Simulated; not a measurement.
# YbAl3 (Pm-3m): phonon-mediated transition temperature, part 2 of 2

Aim: the phonon-mediated transition temperature of YbAl3 (Pm-3m) at ambient pressure, over a range of μ*. The cell shown first is a relaxed one, from steps not shown here.

DFT PBEsol, scalar-relativistic, plane waves, PAW; PAW set soft_1.

So far, log mean phonon energy ħω_log (meV): step 2 (electron–phonon run: q 2×2×2, k 6×6×6, scattering 12×12×12) 20.2; step 3 (k-mesh 9×9×9, q mesh 3×3×3) 20.1.

### 4. Resistivity: q 3×3×3, k 12×12×12, scattering 20×20×20

The next rung changes the k mesh of the density and its response; the scattering mesh, which samples the Fermi surface.

File input.yaml:

```yaml
crystal:
  lattice:
    - [4.179250186, 0.0, 0.0]
    - [0.0, 4.179250186, 0.0]
    - [0.0, 0.0, 4.179250186]
  atoms:
    - { symbol: Yb, position: [0.0, 0.0, 0.0] }
    - { symbol: Al, position: [0.0, 0.5, 0.5] }
    - { symbol: Al, position: [0.5, 0.5, 0.0] }
    - { symbol: Al, position: [0.5, 0.0, 0.5] }
kpoints:
  mp_grid: { grid: [12, 12, 12] }
hamiltonian:
  xc: pbesol
  pseudopotentials: { kind: paw, paw: { folder: soft_1 }, xc_functional: pbe }
scf:
  occupations: { method: methfessel_paxton, width: 0.2 }
output:
  eigenvalues: true
phonons:
  method: dfpt
  qmesh: [3, 3, 3]
  temperatures: { t_max: 1000, t_step: 50 }
  qpath:
    path:
      - [[0.0, 0.0, 0.0], [0.0, 0.5, 0.0], [0.5, 0.5, 0.0], [0.0, 0.0, 0.0], [0.5, 0.5, 0.5], [0.0, 0.5, 0.0]]
      - [[0.5, 0.5, 0.5], [0.5, 0.5, 0.0]]
    npoints: 6
  electrical_resistivity:
    mesh: [20, 20, 20]
    temperatures: [20.0, 50.0, 80.0, 100.0, 150.0, 200.0, 273.0, 300.0, 400.0, 500.0, 600.0, 800.0]
  superconductivity: { mesh: [20, 20, 20] }
```

On the command line:

```
dft run input.yaml --threads 16 --pin off --max-ram 92160MiB --backend cuda --events-out ev --progress --plain --runs-dir out --max-vram 78GiB
```

Numbers of over 12 decimals in the logs are rounded to 6 here.

Output:

```text
[...]
Crystal: 4 atoms, lattice volume = 72.995 Å³
Basis set: ecut = 420 eV, 1365 PW (Γ), exchange–correlation on 60×60×60 points (8 copies of the dense FFT grid, shifted against one another)
Bands: 21, of which v1, the nominal top of the filled ones, is band 17 counted from 1 (16 counted from 0)
Symmetry: 48 space group operations
k-points: 84 of 1728
[...]
SCF iter   1: F=—  HF=-15252.526982 eV  |F-HF|=—  |Δ(HF+E_count)|=         —  Δρ=1.30e-1  dr2=9.11e0  ethr=3.10e-3  ⟨swp⟩=6.6  Hψ=10057  notcnv=0
[...]
SCF iter   2: F=—  HF=-15252.074464 eV  |F-HF|=—  |Δ(HF+E_count)|=   4.53e-1  S|Δr|=    0.00e0  Δρ=5.17e-2  dr2=1.48e0  ethr=3.10e-3  ⟨swp⟩=3.6  Hψ=3862  notcnv=0
[...]
SCF iter  12: F=-15251.917581 eV  HF=-15251.917581 eV  |F-HF|=5.46e-12  |Δ(HF+E_count)|=  1.82e-12  S|Δr|=    0.00e0  Δρ=3.38e-8  dr2=8.97e-13  ethr=1.00e-12  ⟨swp⟩=9.0  Hψ=13742  notcnv=0
SCF 1 converged in 12 iterations: F = -15251.917581 eV  dr2 = 8.97e-13
[...]
SCF iter   1: F=—  HF=-15252.526982 eV  |F-HF|=—  |Δ(HF+E_count)|=         —  Δρ=1.30e-1  dr2=9.11e0  ethr=3.10e-3  ⟨swp⟩=6.6  Hψ=10057  notcnv=0
[...]
SCF 2 converged in 12 iterations: F = -15251.917581 eV  dr2 = 8.98e-13
[...]
SCF converged after 12 iterations
[...]
vibrations of 27 cells: unjudged by the run; compare a larger repeat
[...]
--- Superconductivity: potentials and phonons of a 3×3×3 supercell ---
           mesh         λ    ħω_log (meV)  μ* declared at (meV)
       20×20×20    0.1475          19.859               24.092
       10×10×10    0.1384          20.302               24.223
          5×5×5    0.1141          19.607               23.623
  λ by the species' shares of the modes' patterns: Yb 0.0480, Al 0.0996
[...]
0.08      0.000         0.000    none_found    none_found    none_found    none_found     none_found
      0.10      0.000         0.000    none_found    none_found    none_found    none_found     none_found
      0.12      0.000         0.000    none_found    none_found    none_found    none_found     none_found
      0.13      0.000         0.000    none_found    none_found    none_found    none_found     none_found
      0.14          -             -    none_found    none_found    none_found    none_found     none_found
      0.16          -             -    none_found    none_found    none_found    none_found     none_found
      0.20          -             -    none_found    none_found    none_found    none_found     none_found
  none_found: no transition down to 0.1 K
[...]
not converged in the mesh (λ): between neighbouring meshes, the two finest first, λ moves by 6.20 % and 17.52 % and the anisotropic transition temperature over the full bandwidth at μ* = 0.13 by nothing (neither mesh has one) and nothing (neither mesh has one); converged means that the two finest part by at most 2.00 % and 5.00 %
  vibrations of 27 cells: unjudged by the run; compare a larger repeat
[...]
```

It took 1.8 min on 1 × NVIDIA GB200 with 16 threads of Arm Neoverse V2, shared host; peak memory 28 GiB; 17 min of CPU time.

Numbers from this step:

```
resistivity at 300 K                 : 10.14 μΩ cm
coupling constant λ                  : 0.1475
density of states at the Fermi level : 1.034 states/eV a spin and cell
log mean phonon energy ħω_log        : 19.86 meV
transport coupling constant λ_tr     : 0.1585, 0.1585, 0.1585 (xx, yy, zz)
Drude plasma energy                  : 4.094, 4.094, 4.094 eV (xx, yy, zz)
resistivity times mean free path     : 14.72, 14.72, 14.72 × 10⁻¹⁶ Ω m² (xx, yy, zz)
second-moment phonon energy ħω₂      : 24.09 meV
```

An empty cell: under 1 mK by a formula, or no transition down to the floor of the Eliashberg search. Transition temperatures:

```csv
μ*,McMillan Tc (K),Allen–Dynes Tc (K)
0.08,-,-
0.1,-,-
0.12,-,-
0.13,-,-
0.14,-,-
0.16,-,-
0.2,-,-
```

The Eliashberg function α²F has structure finer than the step of the table below, so its rows give means over 1 meV, whole bins alone (the curve runs from 0.139 to 35.5 meV). Peaks (meV: height): α²F 11.8: 0.0713, 15.2: 0.06, 22.4: 0.0597, 27.9: 0.129, 30.4: 0.185, 33.0: 0.326, 34.6: 0.120; α²F tr 11.8: 0.105, 15.2: 0.0843, 22.4: 0.0465, 27.9: 0.127, 30.4: 0.182, 32.7: 0.258, 34.6: 0.122.

The Eliashberg function α²F by phonon energy; means over each step:

```csv
phonon energy (meV),α²F,α²F tr
1,0,0
2,3.2e-4,5.5e-5
3,9.0e-4,2.1e-4
4,0.00180,6.3e-4
5,0.00330,0.00152
6,0.00490,0.00287
7,0.00670,0.00468
8,0.00886,0.00748
9,0.0116,0.0111
10,0.0173,0.0192
11,0.0389,0.0534
12,0.0673,0.0991
13,0.0487,0.0705
14,0.0323,0.0516
15,0.0457,0.0652
16,0.0119,0.0162
17,0.00818,0.0109
18,0.0147,0.0176
19,0.0208,0.0229
20,0.0261,0.0271
21,0.0378,0.0365
22,0.0516,0.0433
23,0.0290,0.0201
24,0.0380,0.0331
25,0.0418,0.0410
26,0.0479,0.0507
27,0.0677,0.0761
28,0.110,0.111
29,0.0762,0.0802
30,0.150,0.145
31,0.0968,0.102
32,0.140,0.136
33,0.242,0.195
34,0.0944,0.0892
```

The Eliashberg function α²F has structure finer than the step of the table below, so its rows give means over 1 meV, whole bins alone (the curve runs from 0.139 to 35.5 meV). Peaks (meV: height): α²F 11.8: 0.0713, 15.2: 0.06, 22.4: 0.0597, 27.9: 0.129, 30.4: 0.185, 33.0: 0.326, 34.6: 0.120; Yb 11.8: 0.0625, 15.2: 0.0577, 32.7: 0.0158; Al 22.4: 0.0552, 27.9: 0.128, 30.4: 0.182, 33.0: 0.312, 34.6: 0.116.

Eliashberg function α²F against phonon energy; means over each step:

```csv
phonon energy (meV),α²F,Yb,Al
1,0,0,0
2,3.2e-4,2.1e-4,1.1e-4
3,9.0e-4,6.4e-4,2.9e-4
4,0.00180,0.00126,5.4e-4
5,0.00330,0.00231,9.9e-4
6,0.00490,0.00348,0.00141
7,0.00670,0.00488,0.00185
8,0.00886,0.00657,0.00230
9,0.0116,0.00885,0.00274
10,0.0173,0.0137,0.00359
11,0.0389,0.0330,0.00587
12,0.0673,0.0593,0.00806
13,0.0487,0.0440,0.00481
14,0.0323,0.0299,0.00245
15,0.0457,0.0435,0.00211
16,0.0119,0.00843,0.00346
17,0.00818,2.7e-5,0.00815
18,0.0147,1.1e-4,0.0146
19,0.0208,3.9e-4,0.0204
20,0.0261,8.6e-4,0.0253
21,0.0378,0.00184,0.0360
22,0.0516,0.00343,0.0482
23,0.0290,0.00278,0.0262
24,0.0380,0.00222,0.0358
25,0.0418,5.0e-4,0.0413
26,0.0479,4.1e-4,0.0475
27,0.0677,8.9e-4,0.0668
28,0.110,1.0e-3,0.109
29,0.0762,6.7e-4,0.0755
30,0.150,0.00165,0.148
31,0.0968,0.00175,0.0951
32,0.140,0.00559,0.135
33,0.242,0.0118,0.230
34,0.0944,0.00556,0.0889
```

### 5. Outcome

```yaml
meshes: q 3×3×3, k 12×12×12, scattering 20×20×20
coupling_constant_lambda: 0.147
log_mean_phonon_energy_omega_log: 19.9 meV
```

What this shows: In the last run (PBEsol, q 3×3×3, k 12×12×12, scattering 20×20×20), with λ = 0.15 and ħω_log = 19.9 meV, Tc at μ* = 0.13 is under 1 mK by the formulas. In that run Allen and Dynes's formula gives no transition above 0.05 K at μ* = 0.10 or more. By the run's own test λ is not converged in the fine mesh: it moves by 6 % between the two finest, and by up to 1343 % in the other runs. The run's transport test calls it not converged in the mesh; ρ(300 K) moves by 2 % in the component that moves most. Over the runs, λ takes the values 0.138, 0.133 and 0.147, in the order shown. In this family the pairing and the mass enhancement may come from spin or valence fluctuations and not from phonons. μ* is a typed number, phonons are harmonic, and spin fluctuations are left out; with λ this near or under μ*(1 + 0.62 λ), the formulas give Tc only to its order of magnitude, or none.

[Logs are printed without paths, hosts, clocks, repeated set-up lines and the standing remarks that a program may print on its own settings, such as how far it seeks lower states.]

[Hosts, paths, dates, database ids (printed as entryN), source tags and the programs' standing remarks are cut or masked in the printed files.]
